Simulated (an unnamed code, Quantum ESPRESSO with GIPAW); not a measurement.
# AlN: working out the 27Al quadrupolar coupling

A plane-wave PAW calculation (PBEsol, the unnamed code) gives this electric field gradient, in 10²¹ V/m² and Cartesian axes, at one Al site of AlN (atom 1; AlN5; site symmetry -6m2):

```
     -0.9154        0.0000        0.0000
      0.0000       -0.9154        0.0000
      0.0000        0.0000        1.8308
```

27Al has spin 5/2, Q = 0.1466 barn and |γ|/2π = 11.1031 MHz/T. The cell is the P6_3/mmc form of a database entry, atoms relaxed, static and at 0 K. 

**Task.** Find C_Q, η_Q and ν_Q, and the shift and width of the central transition under fast MAS at 14.1 T and 18.8 T.

1. The tensor is symmetric and traceless. Its eigenvalues, ordered by size, are V_xx = -0.9154, V_yy = -0.9154 and V_zz = 1.8308.

2. η_Q = (V_xx − V_yy)/V_zz = 0.000.

3. C_Q = eQV_zz/h. One unit of 10²¹ V/m² with one barn gives 24.18 MHz, so C_Q = 24.18 × 0.1466 × 1.8308 = 6.490 MHz. A spectrum shows its size, not its sign.

4. ν_Q = 3C_Q/[2I(2I−1)] = 0.973 MHz in size, and P_Q = |C_Q|√(1 + η²/3) = 6.490 MHz.

5. The resonances lie at ν0 = 156.55 and 208.74 MHz, so ν_Q/ν0 is 0.006 at most and second order holds. The centre of gravity moves by δ_Q = −(3/40)(P_Q/ν0)² F × 10⁶ ppm, with F = [I(I+1) − 3/4]/[I²(2I−1)²] = 0.08: -10.3 ppm at 14.1 T and -5.80 ppm at 18.8 T.

6. Summing the second-order term over orientations gives a full width of 22.1 ppm (3.5 kHz) and 12.4 ppm (2.6 kHz). In ppm both fall as 1/B²: (14.1/18.8)² = 0.562. The spinning rate must pass the static width for this shape to show cleanly.

Run time: 0.88 s on 2 threads of Arm Neoverse V2, shared host (unnamed code, SCF and fields at the nuclei, PBEsol, AlN, 4 atoms, k-mesh 8×8×6, cutoff 420 eV).

[Banner, clock, file and message-heading lines were taken out of the pw.x and gipaw.x logs.]

[Logs are printed without paths, hosts, clocks, repeated set-up lines and the standing remarks that a program may print on its own settings, such as how far it seeks lower states.]

[Hosts, paths, dates, database ids (printed as entryN), source tags and the programs' standing remarks are cut or masked in the printed files.]

[This study's Quantum ESPRESSO runs used a patched development version (8.0dev).]
